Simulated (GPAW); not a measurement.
# Li K-edge XANES of Li on a B site (antisite) in LiB

Aim: near-edge spectra at the defect, next to it and farther off in Li on a B site (antisite) in LiB.

Calculated with GPAW 26.7.0; X-ray absorption from dipole matrix elements to empty bands, plane-wave PAW LDA.

This is a report of a sequence of runs, with most program output left out.

## Step 1: The starting structure

The cell holds 24 atoms: 13 Li and 11 B. Cell: a = 6.945 Å, b = 6.945 Å, c = 7.376 Å, α = 118.1°, β = 118.1°, γ = 60.0°. It derives from LiB. Li on a B site (antisite), neutral, in a 24-site supercell of LiB.

## Step 2: Relaxation

The cell was built by hand, so its atoms are relaxed first: near-edge features follow bond lengths closely.

relax.py reads:

```python
import numpy as np
from ase import Atoms
from ase.parallel import parprint, paropen
from gpaw import GPAW, PW, FermiDirac, Mixer, MixerDif, setup_paths
from ase.optimize import BFGS

atoms = Atoms('LiB11Li12',
    cell=[[0, -6.94501075, 0],
     [6.01455574, -3.47250537, 0],
     [-2.00485191, 3.47250537, 6.19076044]],
    scaled_positions=[[0.125, 0.125, 0.375],
     [0.4583333, 0.4583333, 0.375],
     [0.2916667, 0.2916667, 0.875],
     [0.7916667, 0.7916667, 0.375],
     [0.625, 0.625, 0.875],
     [0.9583333, 0.9583333, 0.875],
     [0.0416667, 0.0416667, 0.125],
     [0.375, 0.375, 0.125],
     [0.2083333, 0.2083333, 0.625],
     [0.7083333, 0.7083333, 0.125],
     [0.5416667, 0.5416667, 0.625],
     [0.875, 0.875, 0.625],
     [0.7916667, 0.4583333, 0.375],
     [0.125, 0.7916667, 0.375],
     [0.9583333, 0.625, 0.875],
     [0.4583333, 0.125, 0.375],
     [0.2916667, 0.9583333, 0.875],
     [0.625, 0.2916667, 0.875],
     [0.7083333, 0.0416667, 0.125],
     [0.0416667, 0.375, 0.125],
     [0.875, 0.2083333, 0.625],
     [0.375, 0.7083333, 0.125],
     [0.2083333, 0.5416667, 0.625],
     [0.5416667, 0.875, 0.625]],
    pbc=True)
atoms.calc = GPAW(legacy_gpaw=True, mode=PW(450, force_complex_dtype=True), xc='LDA', setups={},
    kpts={'size': (3, 3, 3), 'gamma': True}, occupations=FermiDirac(0.08),
    charge=0, mixer=Mixer(0.1, 5, 50), maxiter=150,
    convergence={'density': 0.0001, 'eigenstates': 1e-6}, txt='relax.txt')
steps = []
opt = BFGS(atoms, logfile='-')
opt.attach(lambda: steps.append([atoms.get_potential_energy(), float(np.linalg.norm(atoms.get_forces(), axis=1).max())]))
done = opt.run(fmax=0.06, steps=35)
out = dict(done=bool(done), steps=steps, frac=atoms.get_scaled_positions().tolist())
import json
with paropen('out.json', 'w') as f:
    json.dump(out, f)
```

Launch:

```sh
$ OMP_NUM_THREADS=1 mpirun -n 4 gpaw python relax.py
```

Run time: 4.5 min. Hardware: 4 MPI ranks of Intel Xeon Platinum 8259CL at 2.50GHz (Skylake/Cascade Lake), shared host; peak memory 0.33 GiB; 18 min of CPU time.

In 12 steps the energy fell by 1943 meV (energies extrapolated to zero smearing) and the largest force to 0.052 eV/Å. Atom 9 (B; the text counts from 1, the script from 0) is among those that moved most, by 0.30 Å.

## Step 3: Ground state of the crystal

A plain self-consistent run shows whether there is a gap, which decides the set-up of the core-hole run.

scf.py reads:

```python
import numpy as np
from ase import Atoms
from ase.parallel import parprint, paropen
from gpaw import GPAW, PW, FermiDirac, Mixer, MixerDif, setup_paths
from gpaw.test import gen
setup_paths.insert(0, '.')
gen('Li', name='nch1s', xcname='LDA', corehole=(1, 0, 0), write_xml=True)
from gpaw.mpi import world
world.barrier()

atoms = Atoms('LiB11Li12',
    cell=[[0, -6.94501075, 0],
     [6.01455574, -3.47250537, 0],
     [-2.00485191, 3.47250537, 6.19076044]],
    scaled_positions=[[0.125, 0.125, 0.375],
     [0.4648552, 0.4648552, 0.3945656],
     [0.3040137, 0.3040136, 0.9120409],
     [0.7851448, 0.7851448, 0.3554344],
     [0.625, 0.625, 0.875],
     [0.9459863, 0.9459863, 0.8379591],
     [0.0256074, 0.0256074, 0.076822],
     [0.3853169, 0.3853169, 0.1559507],
     [0.2243926, 0.2243926, 0.673178],
     [0.704786, 0.704786, 0.1143579],
     [0.545214, 0.545214, 0.6356421],
     [0.8646831, 0.8646831, 0.5940493],
     [0.7721126, 0.4778874, 0.375],
     [0.125, 0.7721126, 0.375],
     [0.9610146, 0.625, 0.875],
     [0.4778874, 0.125, 0.375],
     [0.2889854, 0.9610146, 0.875],
     [0.625, 0.2889854, 0.875],
     [0.7031972, 0.0355489, 0.1102856],
     [0.035549, 0.3715395, 0.1102856],
     [0.8784605, 0.214451, 0.6397144],
     [0.3715395, 0.7031972, 0.1102856],
     [0.2144511, 0.5468028, 0.6397144],
     [0.5468028, 0.8784605, 0.6397144]],
    pbc=True)
atoms.calc = calc = GPAW(legacy_gpaw=True, mode=PW(450, force_complex_dtype=True), xc='LDA', setups={0: 'nch1s'},
    kpts={'size': (4, 4, 4), 'gamma': True}, occupations=FermiDirac(0.05),
    charge=0, mixer=Mixer(0.1, 5, 50), maxiter=150,
    convergence={'density': 0.0001, 'eigenstates': 1e-6}, txt='scf.txt')
energy = atoms.get_potential_energy() + calc.get_reference_energy()
ef = calc.get_fermi_level()
out = dict(energy=energy, fermi=ef, forces=atoms.get_forces().tolist())
parprint(f'all-electron energy {energy:.4f} eV, Fermi level {ef:.4f} eV')
ev = np.array([[calc.get_eigenvalues(k, s) for k in range(len(calc.get_ibz_k_points()))] for s in range(calc.get_number_of_spins())])
out['homo'], out['lumo'], out['counts'] = ev[ev < ef].max(), ev[ev > ef].min(), sorted(set((ev < ef).sum((0, 2)).tolist()))
out['filled'] = (ev[:, 0] < ef).sum(1).tolist()
import json
with paropen('out.json', 'w') as f:
    json.dump(out, f)
```

Launch:

```sh
$ OMP_NUM_THREADS=1 mpirun -n 4 gpaw python scf.py
```

The job ended after 81 s (4 MPI ranks; peak memory 0.38 GiB; 5.4 min of CPU time).

The mesh shows no gap, so the system is treated as a metal and the core electron is put at the Fermi level (neutral cell).

## Step 4: Cell without a hole, the energy reference

The photon energy needs a difference of total energies, so the cell and mesh of the coming hole run are first run without a hole.

Edit scf.py of step 3 so:

```diff
@@ -40,3 +40,3 @@
 atoms.calc = calc = GPAW(legacy_gpaw=True, mode=PW(450, force_complex_dtype=True), xc='LDA', setups={0: 'nch1s'},
-    kpts={'size': (4, 4, 4), 'gamma': True}, occupations=FermiDirac(0.05),
+    kpts={'size': (3, 3, 3), 'gamma': True}, occupations=FermiDirac(0.1),
     charge=0, mixer=Mixer(0.1, 5, 50), maxiter=150,
```

Elapsed: 41 s, on 4 MPI ranks; peak memory 0.33 GiB; 2.7 min of CPU time.

Reference energy: -9992.116 eV with the cores included.

## Step 5: Spectrum with XCH, Li atom 1

The holes are 6.9 Å apart. In GPAW the data set carries the hole's charge, so charge=0 means a charged cell and charge=-1 a neutral one. The excited electron is kept in the cell, where it fills the lowest empty states and screens the hole. After the field has converged, empty bands are computed with the density fixed and the dipole matrix elements are summed.

The absorber has 2 B at 1.85 Å (linear; the defect atom itself).

xas.py reads:

```python
import numpy as np
from ase import Atoms
from ase.parallel import parprint, paropen
from gpaw import GPAW, PW, FermiDirac, Mixer, MixerDif, setup_paths
from gpaw.test import gen
setup_paths.insert(0, '.')
gen('Li', name='fch1s', xcname='LDA', corehole=(1, 0, 1), write_xml=True)
from gpaw.mpi import world
world.barrier()

atoms = Atoms('LiB11Li12',
    cell=[[0, -6.94501075, 0],
     [6.01455574, -3.47250537, 0],
     [-2.00485191, 3.47250537, 6.19076044]],
    scaled_positions=[[0.125, 0.125, 0.375],
     [0.4648552, 0.4648552, 0.3945656],
     [0.3040137, 0.3040136, 0.9120409],
     [0.7851448, 0.7851448, 0.3554344],
     [0.625, 0.625, 0.875],
     [0.9459863, 0.9459863, 0.8379591],
     [0.0256074, 0.0256074, 0.076822],
     [0.3853169, 0.3853169, 0.1559507],
     [0.2243926, 0.2243926, 0.673178],
     [0.704786, 0.704786, 0.1143579],
     [0.545214, 0.545214, 0.6356421],
     [0.8646831, 0.8646831, 0.5940493],
     [0.7721126, 0.4778874, 0.375],
     [0.125, 0.7721126, 0.375],
     [0.9610146, 0.625, 0.875],
     [0.4778874, 0.125, 0.375],
     [0.2889854, 0.9610146, 0.875],
     [0.625, 0.2889854, 0.875],
     [0.7031972, 0.0355489, 0.1102856],
     [0.035549, 0.3715395, 0.1102856],
     [0.8784605, 0.214451, 0.6397144],
     [0.3715395, 0.7031972, 0.1102856],
     [0.2144511, 0.5468028, 0.6397144],
     [0.5468028, 0.8784605, 0.6397144]],
    pbc=True)
atoms.calc = calc = GPAW(legacy_gpaw=True, mode=PW(450, force_complex_dtype=True), xc='LDA', setups={0: 'fch1s'},
    kpts={'size': (3, 3, 3), 'gamma': True}, occupations=FermiDirac(0.1),
    charge=-1, mixer=Mixer(0.1, 5, 50), maxiter=150,
    convergence={'density': 0.0001, 'eigenstates': 1e-6}, txt='scf.txt')
energy = atoms.get_potential_energy() + calc.get_reference_energy()
ef = calc.get_fermi_level()
out = dict(energy=energy, fermi=ef, forces=atoms.get_forces().tolist())
parprint(f'all-electron energy {energy:.4f} eV, Fermi level {ef:.4f} eV')
ev = np.array([[calc.get_eigenvalues(k, s) for k in range(len(calc.get_ibz_k_points()))] for s in range(calc.get_number_of_spins())])
out['homo'], out['lumo'], out['counts'] = ev[ev < ef].max(), ev[ev > ef].min(), sorted(set((ev < ef).sum((0, 2)).tolist()))
out['filled'] = (ev[:, 0] < ef).sum(1).tolist()

from ase.units import Ha
from gpaw.xas import dipole_matrix_elements
nb = int(calc.get_number_of_electrons() / 2) + 122
top, nb = nb, nb + 8 + nb // 12
nscf = calc.fixed_density(kpts={'size': (4, 4, 4), 'gamma': True}, nbands=nb,
    convergence={'bands': top, 'eigenstates': 5e-3}, maxiter=60, txt='nscf.txt')
cell = atoms.cell.array
ops = [cell.T @ U.T @ np.linalg.inv(cell.T) for U in nscf.wfs.kd.symmetry.op_scc]
E = np.arange(-6, 28, 0.1)
fwhm = np.interp(E, [4, 25], [0.9, 3.5])
Y, X, zero, highest = 0, 0, 1e9, 1e9
for spin in range(nscf.get_number_of_spins()):
    wfs = nscf.wfs
    mine = wfs.bd.get_slice()  # this rank's bands
    A = dipole_matrix_elements(wfs.setups[0])
    eps = np.zeros((wfs.kd.nibzkpts, nb))
    d = np.zeros((3, A.shape[1], wfs.kd.nibzkpts, nb), complex)
    for kpt in wfs.kpt_u:
        if kpt.s == spin and 0 in kpt.P_ani:
            eps[kpt.k, mine] = kpt.eps_n * Ha
            d[:, :, kpt.k, mine] = (kpt.weight * wfs.nspins / 2) ** 0.5 * np.inner(A, kpt.P_ani[0])
    world.sum(eps)
    world.sum(d)
    T = np.einsum('amkn,bmkn->abkn', d, d.conj()).real
    T = sum(np.einsum('ai,ijkn,bj->abkn', R, T, R) for R in ops) / len(ops)
    empty = eps > ef
    zero, highest = min(zero, eps[empty].min()), min(highest, eps[:, top - 1].min())
    lines = [(eps, T, empty)] if spin == 0 else lines + [(eps, T, empty)]
for eps, T, empty in lines:
    f = np.einsum('aakn->akn', T).reshape(3, -1)
    x = eps.ravel() - zero
    w = np.interp(x, E, fwhm) / 2.35482
    g = np.exp(-0.5 * ((E[:, None] - x) / w) ** 2) / (w * (2 * np.pi) ** 0.5)
    Y = Y + (f * empty.ravel()) @ g.T
    X = X + (f * ~empty.ravel()) @ g.T
out.update(E=E.round(2).tolist(), xas=Y.tolist(), xes=X.tolist(), zero=zero, valid=highest - zero, nk=len(eps), nb=nb)
for i in range(0, len(E), 10):
    parprint(f'{E[i]:7.2f}', *(f'{v:10.3e}' for v in Y[:, i]))
import json
with paropen('out.json', 'w') as f:
    json.dump(out, f)
```

Launch:

```sh
$ OMP_NUM_THREADS=1 mpirun -n 4 gpaw python xas.py
```

Wall time 3.2 min (4 MPI ranks); peak memory 0.59 GiB; 13 min of CPU time.

The Li K spectrum, Li atom 1, excited-electron core hole (neutral cell) (energy from the lowest empty level; intensity scaled to a mean of 1 over the first 20 eV):

```
E (eV)  isotropic  ε ∥ x  ε ∥ z
  -2.0       0.00   0.00   0.00
  -1.5       0.00   0.00   0.00
  -1.0       0.00   0.01   0.00
  -0.5       0.09   0.13   0.00
   0.0       0.44   0.65   0.02
   0.5       0.79   1.16   0.03
   1.0       0.81   1.20   0.05
   1.5       0.78   1.13   0.07
   2.0       0.71   1.03   0.07
   2.5       0.52   0.75   0.05
   3.0       0.48   0.67   0.09
   3.5       0.49   0.66   0.15
   4.0       0.53   0.66   0.27
   4.5       0.60   0.68   0.43
   5.0       0.73   0.80   0.57
   5.5       0.90   1.04   0.60
   6.0       0.90   1.10   0.50
   6.5       0.87   1.13   0.37
   7.0       1.00   1.35   0.29
   7.5       1.16   1.56   0.35
   8.0       1.19   1.49   0.60
   8.5       1.20   1.33   0.94
   9.0       1.31   1.35   1.21
   9.5       1.47   1.54   1.32
  10.0       1.47   1.59   1.23
  10.5       1.29   1.41   1.04
  11.0       1.10   1.20   0.92
  11.5       1.10   1.19   0.93
  12.0       1.28   1.40   1.04
  12.5       1.53   1.68   1.23
  13.0       1.71   1.84   1.45
  13.5       1.72   1.81   1.55
  14.0       1.58   1.63   1.47
  14.5       1.36   1.39   1.29
  15.0       1.14   1.14   1.15
  15.5       0.98   0.90   1.13
  16.0       0.87   0.71   1.21
  16.5       0.82   0.57   1.32
  17.0       0.80   0.49   1.40
  17.5       0.79   0.48   1.42
  18.0       0.80   0.51   1.38
  18.5       0.81   0.58   1.29
  19.0       0.83   0.66   1.18
  19.5       0.85   0.74   1.07
  20.0       0.87   0.81   0.97
  20.5       0.88   0.87   0.92
  21.0       0.90   0.90   0.90
  21.5       0.91   0.92   0.91
  22.0       0.93   0.92   0.94
  22.5       0.93   0.91   0.98
  23.0       0.93   0.89   1.01
  23.5       0.91   0.84   1.04
  24.0       0.88   0.79   1.06
  24.5       0.84   0.73   1.07
  25.0       0.81   0.68   1.07
```

Main maxima below 24 eV (height): 0.8 eV (0.83), 5.7 eV (0.92), 9.8 eV (1.50), 13.3 eV (1.74) and 22.6 eV (0.93). A K edge sees empty p states on the absorber.

The total-energy difference is 54.47 eV. One term is added: -3.34 eV, since the hole is spin-paired here and a spin-polarised one costs that much less in the free atom (computed apart). The photon energy is then 51.13 eV. The tabulated edge of the element is 54.7 eV. The functional leaves an error in such absolute values: in the free atom LDA prices this hole 1.0 eV below PBE (computed apart), and PBE is itself good to a few eV.

## Step 6: Reference energy of the cell

The absorbing element, whose data set is made anew, changes for the next run, so it gets a reference energy of its own.

Edit scf.py of step 4 so:

```diff
@@ -6,3 +6,3 @@
 setup_paths.insert(0, '.')
-gen('Li', name='nch1s', xcname='LDA', corehole=(1, 0, 0), write_xml=True)
+gen('B', name='nch1s', xcname='LDA', corehole=(1, 0, 0), write_xml=True)
 from gpaw.mpi import world
@@ -39,3 +39,3 @@
     pbc=True)
-atoms.calc = calc = GPAW(legacy_gpaw=True, mode=PW(450, force_complex_dtype=True), xc='LDA', setups={0: 'nch1s'},
+atoms.calc = calc = GPAW(legacy_gpaw=True, mode=PW(450, force_complex_dtype=True), xc='LDA', setups={6: 'nch1s'},
     kpts={'size': (3, 3, 3), 'gamma': True}, occupations=FermiDirac(0.1),
```

Launch:

```sh
$ OMP_NUM_THREADS=1 mpirun -n 4 gpaw python scf.py
```

Wall time 42 s (4 MPI ranks); peak memory 0.34 GiB; 2.7 min of CPU time.

Reference energy: -9992.076 eV with the cores included.

## Step 7: Spectrum with XCH, B atom 7

The holes are 6.9 Å apart. The excited electron is kept in the cell, where it fills the lowest empty states and screens the hole. After the field has converged, empty bands are computed with the density fixed and the dipole matrix elements are summed.

The absorber has 1 B at 1.48 Å and 1 Li at 1.85 Å (linear; 1.8 Å from the defect atom).

Edit xas.py of step 5 so:

```diff
@@ -6,3 +6,3 @@
 setup_paths.insert(0, '.')
-gen('Li', name='fch1s', xcname='LDA', corehole=(1, 0, 1), write_xml=True)
+gen('B', name='fch1s', xcname='LDA', corehole=(1, 0, 1), write_xml=True)
 from gpaw.mpi import world
@@ -39,3 +39,3 @@
     pbc=True)
-atoms.calc = calc = GPAW(legacy_gpaw=True, mode=PW(450, force_complex_dtype=True), xc='LDA', setups={0: 'fch1s'},
+atoms.calc = calc = GPAW(legacy_gpaw=True, mode=PW(450, force_complex_dtype=True), xc='LDA', setups={6: 'fch1s'},
     kpts={'size': (3, 3, 3), 'gamma': True}, occupations=FermiDirac(0.1),
@@ -65,3 +65,3 @@
     mine = wfs.bd.get_slice()  # this rank's bands
-    A = dipole_matrix_elements(wfs.setups[0])
+    A = dipole_matrix_elements(wfs.setups[6])
     eps = np.zeros((wfs.kd.nibzkpts, nb))
@@ -69,5 +69,5 @@
     for kpt in wfs.kpt_u:
-        if kpt.s == spin and 0 in kpt.P_ani:
+        if kpt.s == spin and 6 in kpt.P_ani:
             eps[kpt.k, mine] = kpt.eps_n * Ha
-            d[:, :, kpt.k, mine] = (kpt.weight * wfs.nspins / 2) ** 0.5 * np.inner(A, kpt.P_ani[0])
+            d[:, :, kpt.k, mine] = (kpt.weight * wfs.nspins / 2) ** 0.5 * np.inner(A, kpt.P_ani[6])
     world.sum(eps)
```

Launch:

```sh
$ OMP_NUM_THREADS=1 mpirun -n 4 gpaw python xas.py
```

Elapsed: 3.3 min, on 4 MPI ranks; peak memory 0.59 GiB; 13 min of CPU time.

The B K spectrum, B atom 7, excited-electron core hole (neutral cell) (energy from the lowest empty level; intensity scaled to a mean of 1 over the first 20 eV):

```
E (eV)  isotropic  ε ∥ x  ε ∥ z
  -2.0       0.00   0.00   0.00
  -1.4       0.00   0.00   0.00
  -0.8       0.02   0.03   0.00
  -0.2       0.31   0.45   0.03
   0.4       0.92   1.34   0.07
   1.0       0.85   1.23   0.09
   1.6       0.66   0.92   0.14
   2.2       0.68   0.93   0.17
   2.8       0.88   1.10   0.44
   3.4       1.14   1.28   0.87
   4.0       1.65   1.87   1.21
   4.6       2.00   2.45   1.10
   5.2       1.66   2.21   0.57
   5.8       1.39   1.84   0.49
   6.4       1.27   1.66   0.48
   7.0       1.09   1.37   0.52
   7.6       1.06   1.18   0.81
   8.2       1.24   1.25   1.23
   8.8       1.30   1.27   1.35
   9.4       1.09   1.05   1.17
  10.0       0.91   0.85   1.03
  10.6       0.93   0.92   0.96
  11.2       1.04   1.13   0.85
  11.8       1.10   1.28   0.74
  12.4       1.09   1.28   0.72
  13.0       1.03   1.17   0.74
  13.6       0.90   1.00   0.70
  14.2       0.73   0.80   0.60
  14.8       0.57   0.61   0.49
  15.4       0.47   0.48   0.44
  16.0       0.46   0.45   0.48
  16.6       0.54   0.51   0.61
  17.2       0.69   0.63   0.81
  17.8       0.84   0.75   1.03
  18.4       0.95   0.83   1.19
  19.0       0.99   0.86   1.25
  19.6       0.97   0.84   1.22
  20.2       0.91   0.79   1.17
  20.8       0.87   0.74   1.13
  21.4       0.84   0.70   1.14
  22.0       0.84   0.67   1.17
  22.6       0.84   0.66   1.22
  23.2       0.84   0.64   1.25
  23.8       0.84   0.62   1.26
  24.4       0.82   0.60   1.25
  25.0       0.80   0.58   1.24
```

Main maxima below 24 eV (height): 0.6 eV (0.98), 4.6 eV (2.00), 8.6 eV (1.31), 12.0 eV (1.11) and 19.0 eV (0.99). 

The total-energy difference is 189.00 eV. One term is added: -5.56 eV, since the hole is spin-paired here and a spin-polarised one costs that much less in the free atom (computed apart). The photon energy is then 183.44 eV. The functional leaves an error in such absolute values: in the free atom LDA prices this hole 2.2 eV below PBE (computed apart), and PBE is itself good to a few eV.

(Part 1 of 2 ends here.)

[Logs are printed without paths, hosts, clocks, repeated set-up lines and the standing remarks that a program may print on its own settings, such as how far it seeks lower states.]

[Hosts, paths, dates, database ids (printed as entryN), source tags and the programs' standing remarks are cut or masked in the printed files.]

[Lists of maxima count a maximum above −3 eV only where it reaches 4 % of the highest in the window and stands out from its surroundings by 2 % of it (1.5 % where it reaches 55 %); shoulders and weaker maxima are passed over, and of the rest the first, up to two pre-edge ones and the few strongest are named.]
